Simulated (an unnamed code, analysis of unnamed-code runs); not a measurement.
# V_Li-O_Cl (+1) in a 54-atom cell of LiCl (Fm-3m), part 2 of 2

One charge state (+1) of a complex in LiCl (Fm-3m), run in a cell of 54 host atoms with 1 site emptied and 1 O put on a site of the host.

unnamed code; plane-wave PAW DFT, PBE; relaxation and single points of a defect supercell at fixed charge in a uniform background.

So far: Starting point; Relaxing the atoms, PBE.

## Step 3: Single point on the relaxed structure

Level of this step: plane-wave PAW DFT, PBE; single point of a charged defect supercell on the structure relaxed with PBE; PAW set soft_1 (unnamed code).

Defect states can disperse in a cell of this size, so the energy is taken again at a 2×2×2 shifted mesh, on the relaxed structure. This run also reports how far each state near the gap is spread, and the spin density at the nuclei.

The sampling is now a 2×2×2 shifted mesh.

qp1_M1.point/input.yaml

```yaml
crystal:
  checkpoint: "../qp1_M1.relax_smeared.run"
  host: checkpoint
total_charge: 1
basis:
  ecutwfc: 420
  xc_grid: 2
hamiltonian:
  xc: pbe
  pseudopotentials: { kind: paw, paw: { folder: soft_1 } }
kpoints:
  mp_grid: { grid: [2, 2, 2], shift: [0.5, 0.5, 0.5] }
magnetization:
  spin_polarized: true
  initial_magnetization: 1
  spin_locking: { lock_magnetization: hard }
scf:
  occupations: { method: fermi_dirac, width: 0.01 }
  max_iter: 60
output:
  forces: true
  eigenvalues: true
  charged_corrections:
    epsilon: 3.15
    static_epsilon: 9.35
    defect_position: [0.583333, 0.583333, 0.416667]
  eigenstates: { localisation: true }
  populations: true
  efg: {}
checkpoint:
  read: "../qp1_M1.relax_smeared.run"
  write: "../qp1_M1.point.run"
  compress: false
  write_wavefunctions: false
  write_every: 100000
```

Launch:

```
$ dft run input.yaml --threads 4 --pin off --max-ram 7536MiB --backend cpu --events-out ev --progress --plain --runs-dir out
```

Numbers of over 12 decimals in the logs are rounded to 6 here.

The log of the run:

```text
[...]
crystal.checkpoint: the structure is that of <dir>, a `relax` run, at its step 8: its result, under pbe at a charge of 1 e; 53 atoms read, 0 with a starting moment; crystal.structure_sha256 for this input is
[...]
Crystal: 53 atoms, lattice volume = 921.567 Å³
Basis set: ecut = 420 eV, 18053 PW (Γ), exchange–correlation on 150×150×150 points (8 copies of the dense FFT grid, shifted against one another)
Bands: 186, of which v1, the nominal top of the filled ones, is band 133 counted from 1 (132 counted from 0)
Symmetry: 1 space group operations
[...]
k-points: 4 of 8 (time reversal used)
[...]
Stability of the state it starts from, as read at its close in the collinear treatment: not read negative (Ritz values of 1 − χ₀K, real part plus size of imaginary part, from 0.96 to 1.1, by its mixing steps under no symmetry); [...]
Starting moments: Σ|m| = 1 μB on 53 of 53 sites; this step starts from the density that it was given
[...]
iter 1 solved again at ethr=1.50e-5 eV; its pass at ethr=3.10e-3 eV (dr2=3.97e-2 eV) is discarded
[...]
SCF iter  11: F=-34046.802701 eV  HF=-34046.802701 eV  |F-HF|=2.97e-8  |Δ(HF+E_count)|=   1.06e-8  Δρ=1.00e-6 (↑4.95e-7 ↓1.00e-6)  dr2=5.25e-8  dr2_m=1.92e-9  M=1.000 μB ∫|m|=2.943 μB  ethr=3.77e-11  ⟨swp⟩=23.9  Hψ=9654  notcnv=0
SCF 1 converged in 11 iterations: F = -34046.802701 eV  dr2 = 5.25e-8
[...]
SCF converged after 11 iterations
[...]
Magnetization: 1.0000 μB (133.0000 up, 132.0000 down)
Absolute magnetization: 2.9420 μB (∫|ρ↑−ρ↓|, with the PAW one-centre terms)
[...]
Per-site moments (μB) at R_I (Å): [(0.00293888, 1.035432), (0.051963, 1.056648), (8.182662429068795e-5, 1.056648), [... 50 left out ...]
Free energy (F): -34046.802701 eV
[...]
Internal energy: -34046.795347 eV  (E = F + TS)
E sigma→0 (E₀):  -34046.799024 eV
Entropy (-TS):   -0.007354 eV (-0.139 meV/atom)
Fermi energy:    1.278183 (↑ 1.778810, ↓ 1.275960) eV
[...]
--- Forces (eV/Å), atoms counted from 1 ---
  atom   1  Li    -0.00055363    -0.00192008     0.02107486
  atom   2  Cl    -0.00549265    -0.00498182    -0.00182700
  [... 18 atoms left out ...]
  atom  21  Li     0.00304632     0.00482455     0.00668834
  [... 6 atoms left out ...]
  atom  28  O     -0.00115900    -0.00146466     0.00990028
  [... 3 atoms left out ...]
  atom  32  Cl     0.00441003     0.02597417    -0.01570944
  atom  33  Li     0.01253733    -0.02009146     0.00044624
  atom  34  Cl    -0.03147504     0.00260510    -0.01565976
  atom  35  Li     0.02214907    -0.00490239    -0.00261921
  [... 8 atoms left out ...]
  atom  44  Cl     0.02551693     0.00478641    -0.01467809
  atom  45  Li    -0.02191054     0.01252815     0.00014310
  atom  46  Cl     0.00221074    -0.03080514    -0.01570165
  atom  47  Li    -0.00488934     0.02131052    -0.00231588
  [... 6 atoms left out ...]
  max |Σ_I F_I| component: 1.91e-5 eV/Å
--- PAW observables at the nuclei: V_zz in 10²¹ V/m², potentials from the cell's mean, atoms counted from 1 ---
  [... 40 lines on atoms farther from the defect left out ...]
  atom  21  Li V_zz =    -0.002836   η = 0.3847   by run symmetry: allowed
            electrostatic potential = -164.919382 V   contact ρ = 94.304628 e/Å³   contact ρ_s (e/Å³): all electrons -0.002900, valence -0.002858
  [... 12 lines on atoms farther from the defect left out ...]
  atom  28  O  V_zz =   +25.292952   η = 0.0009   by run symmetry: allowed
[...]
atom  32  Cl V_zz =    +1.126608   η = 0.5380   by run symmetry: allowed
[...]
atom  33  Li V_zz =    -0.114386   η = 0.0443   by run symmetry: allowed
[...]
atom  34  Cl V_zz =    +1.947685   η = 0.4948   by run symmetry: allowed
[...]
atom  35  Li V_zz =    -0.114701   η = 0.0334   by run symmetry: allowed
[...]
atom  44  Cl V_zz =    +1.180857   η = 0.5006   by run symmetry: allowed
[...]
atom  45  Li V_zz =    -0.114978   η = 0.0412   by run symmetry: allowed
[...]
atom  46  Cl V_zz =    +1.930806   η = 0.4927   by run symmetry: allowed
[...]
atom  47  Li V_zz =    -0.114172   η = 0.0300   by run symmetry: allowed
[...]
--- Charged-cell corrections in eV (Makov–Payne, q = +1.000 e, ε = 3.150 of the electrons, 9.350 with the ions) ---
[...]
E_corr1          = +0.678384  (monopole, q²α_M/2εL)
  F Makov-Payne    = n/a  (the rows are of the electrons' constant alone; dft place-levels tells what screens the charge)
[...]
--- Band table (eV; the first three rows and the last of 8) ---
[...]
[... further k-points left out ...]
--- Löwdin populations: 53 sites ---
  site symbol       q [e]    m [muB]
     0     Li      2.3288    -0.0029
     1     Cl      7.5722     0.0627
  [... 18 atoms left out ...]
    20     Li      2.3173    -0.0011
  [... 6 atoms left out ...]
    27      O      6.7463    -0.9364
  [... 3 atoms left out ...]
    31     Cl      7.5376     0.1071
    32     Li      2.2948     0.0019
    33     Cl      7.5305     0.1174
    34     Li      2.2947     0.0019
  [... 8 atoms left out ...]
    43     Cl      7.5367     0.1085
    44     Li      2.2948     0.0019
    45     Cl      7.5306     0.1174
    46     Li      2.2948     0.0019
  [... 6 atoms left out ...]
  spilling = 0.005586 (of n_electrons = 265.000000)
```

The job ended after 2.2 min (4 threads of Arm Neoverse V1, shared host; peak memory 3.5 GiB; 8.2 min of CPU time).

Under PBE at a 2×2×2 shifted mesh the largest force component on this structure is 0.05 eV/Å.

From eigenstates.tsv, first k-point; energies on the run's zero. The participation number counts the atoms that a state is spread over, of 53; bands count from 0.

| spin | band | energy (eV) | occupation | participation | largest share on | share |
| --- | --- | --- | --- | --- | --- | --- |
| down | 125 | 1.127 | 1.00 | 23.3 | Cl4 | 0.07 |
| down | 126 | 1.130 | 1.00 | 25.4 | Cl53 | 0.06 |
| down | 127 | 1.161 | 1.00 | 22.3 | Cl48 | 0.10 |
| down | 128 | 1.168 | 1.00 | 16.6 | Cl50 | 0.12 |
| down | 129 | 1.208 | 1.00 | 23.3 | Cl44 | 0.08 |
| down | 130 | 1.235 | 0.98 | 20.7 | Cl50 | 0.10 |
| down | 131 | 1.299 | 0.09 | 16.5 | Cl38 | 0.09 |
| down | 132 | 1.355 | 0.00 | 13.7 | Cl50 | 0.18 |
| down | 133 | 1.364 | 0.00 | 22.1 | Cl42 | 0.08 |
| down | 134 | 7.805 | 0.00 | 49.5 | O28 | 0.03 |
| down | 135 | 8.272 | 0.00 | 51.7 | Li3 | 0.02 |
| up | 127 | 1.114 | 1.00 | 24.9 | O28 | 0.08 |
| up | 128 | 1.137 | 1.00 | 24.0 | Cl6 | 0.08 |
| up | 129 | 1.150 | 1.00 | 28.4 | O28 | 0.06 |
| up | 130 | 1.177 | 1.00 | 25.8 | Cl34 | 0.06 |
| up | 131 | 1.245 | 1.00 | 29.6 | Cl50 | 0.05 |
| up | 132 | 1.280 | 1.00 | 28.0 | O28 | 0.08 |
| up | 133 | 2.323 | 0.00 | 1.5 | O28 | 0.83 |
| up | 134 | 7.815 | 0.00 | 51.2 | Li33 | 0.03 |
| up | 135 | 8.269 | 0.00 | 51.6 | Li17 | 0.02 |
| up | 136 | 8.527 | 0.00 | 50.0 | Cl8 | 0.03 |
| up | 137 | 8.583 | 0.00 | 49.1 | Cl30 | 0.03 |

Löwdin populations of the atoms near the centre, and their excess over far atoms of the same element, which can also hold differences between inequivalent host sites (the log counts sites from 0):

| atom | distance from the centre (Å) | electrons | excess |
| --- | --- | --- | --- |
| O28 | 1.31 | 6.746 | - |
| Li35 | 2.38 | 2.295 | -0.024 |
| Li47 | 2.39 | 2.295 | -0.024 |
| Li33 | 2.39 | 2.295 | -0.024 |
| Li45 | 2.39 | 2.295 | -0.024 |
| Cl34 | 2.93 | 7.531 | -0.033 |
| Cl32 | 2.93 | 7.538 | -0.026 |
| Cl46 | 2.93 | 7.531 | -0.033 |

The largest moments in the atoms' spheres: O28 -0.76, Cl50 0.18, Cl42 0.12, Cl18 0.12, Cl38 0.11, Cl14 0.11 μB.

From the caveats of place-levels on the PBE run of this state at a 2×2×2 shifted mesh, each cut to its opening words:

- charge +1 (1 μB): it parts from the run at its places by a charge that spreads by about 2.8 Å along one vector (1.5 Å or more is wide), by its potential at epsilon 3.15, taken [...]
- charge +1 (1 μB): its alignment with the host at atomic sites is doubtful: the cell is too small to show whether the defect's potential has decayed: take a larger one
- charge +1 (1 μB): the far atoms show a dipole or second moment of the defect's charge, for which the correction takes or leaves out 0.287 eV: further moments aren't read, and [...]
- charge +1 (1 μB): its moments are held at its close (magnetization.spin_locking), by a field of 0.002 eV a Bohr magneton, and its energy and levels are of the state that this [...]

## Step 4: Results

```yaml
charge: +1
total_moment: 1.00 μB, locked in the input
energy_gained_in_the_first_finished_relaxation_of_this_state_as_set_up: 0.61 eV, from the randomly displaced start
largest_displacement_from_the_ideal_sites: 0.54 Å
atoms_nearest_to_the_centre: O 1.31, Li 2.38, Li 2.39, Li 2.39, Li 2.39, Cl 2.93, Cl 2.93, Cl 2.93, Cl 2.94 Å
states_at_the_filling_edge: filled in part
largest_moment_in_an_atom_s_sphere: -0.76 μB on O28
```

**Reading.** At charge +1 the cell relaxes by 0.61 eV from its start (a figure that depends in part on that start) in its first finished relaxation; after the last one (PBE) atoms stand up to 0.54 Å from the ideal sites. place-levels (PBE) holds charge +1 at 1 μB, and puts (+1/0) at -0.13 eV above the valence top, with a gap of 6.26 eV. The energy fell by 0.612 eV from the randomly displaced start; against the sites as typed, Li35 ends farthest off, by 0.54 Å, once the mean shift is taken out. Against a neutral run at the same places, place-levels reads the difference in charge as wide (2.84 Å where it is widest against the cell, wide from 1.54 Å); the carrier so read can be that of either run. Under PBE at a 2×2×2 shifted mesh, some levels at the filling edge are filled in part, under a smearing of 0.01 eV. Keep in mind: PBE makes the gap too small and tends to spread out bound carriers.

[Logs are printed without paths, hosts, clocks, repeated set-up lines and the standing remarks that a program may print on its own settings, such as how far it seeks lower states.]

[Hosts, paths, dates, database ids (printed as entryN), source tags and the programs' standing remarks are cut or masked in the printed files.]

[A defect's name tells the site on which it was built; relaxed atoms can leave that site.]

[For some hosts the program warned that the k-mesh of the response run may be too coarse for force constants and the static dielectric constant; such warnings are not shown here.]
